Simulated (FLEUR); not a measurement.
Entries from a set of simulations; values are calculated unless marked as measured.

CrSe2: which magnetic order is lowest. Symmetry: P-3m1, No. 164, trigonal system. The conventional cell has a = 3.528 Å, b = 3.528 Å, c = 5.773 Å, α = 90.00°, β = 90.00°, γ = 120.00°. Nearest to Cr lie 6 Se at 2.49 Å. Se has 3 Cr at 2.49 Å nearest. Farther neighbours and most contacts between anions are not listed. The calculation used PBE with U = 3.5 eV on Cr d; all-electron FLAPW, Dirac cores, scalar-relativistic bands in FLEUR MaX-R8.1, with kmax 3.6 1/bohr, gmax 10.8 1/bohr, muffin tin radii Cr: 2.29, Se: 2.29 bohr, lmax Cr: [8, 6], Se: [8, 6], hist occupations, smearing width 0.05 eV, mixer Anderson, mixing 0.05, max iterations 120, stop 0.0001 me/bohr³, collinear spin, 8×8×4 k-mesh, double counting FLL, mesh matched on, starting moments 3 0 0 μB in one of its runs. The lowest state found is ferromagnetic (initial ferro +) and the largest site spin moment is 3.04 μB. The next finished state is antiferromagnetic, 4.63 meV a seeded atom higher and the spinless run over the lowest (under a U no clean measure of the moments) is 2543 meV a seeded atom. It took 4 runs, 5.2 min in all on 4 MPI ranks of Arm Neoverse V2, shared host (the runs of this entry). The lowest state found is ferromagnetic, reached from the start ferro +, with moments up to 3.04 μB. The next finished state costs 4.6 meV a seeded atom. The run is spin-polarised, with a total moment of 2.59 μB a cell. Only 4 starts were tried; other patterns of signs, canted and longer-period orders were not.

```xyz
3
Lattice="3.5281 0.0000 0.0000 -1.7640 3.0554 0.0000 0.0000 0.0000 5.7730" Properties=species:S:1:pos:R:3 pbc="T T T"
Cr    0.0000    0.0000    0.0000
Se    1.7640    1.0185    4.3462
Se    0.0000    2.0369    1.4268
```

[Logs and program files are shortened in this print: banners, set-up blocks, solver, clock and traceback lines can be left out without a mark of their own.]

[Logs are printed without paths, hosts, clocks, repeated set-up lines and the standing remarks that a program may print on its own settings, such as how far it seeks lower states.]

[Hosts, paths, dates, database ids (printed as entryN), source tags and the programs' standing remarks are cut or masked in the printed files.]

[Where a cell is said to come from a database of computed structures, the database is the Materials Project.]
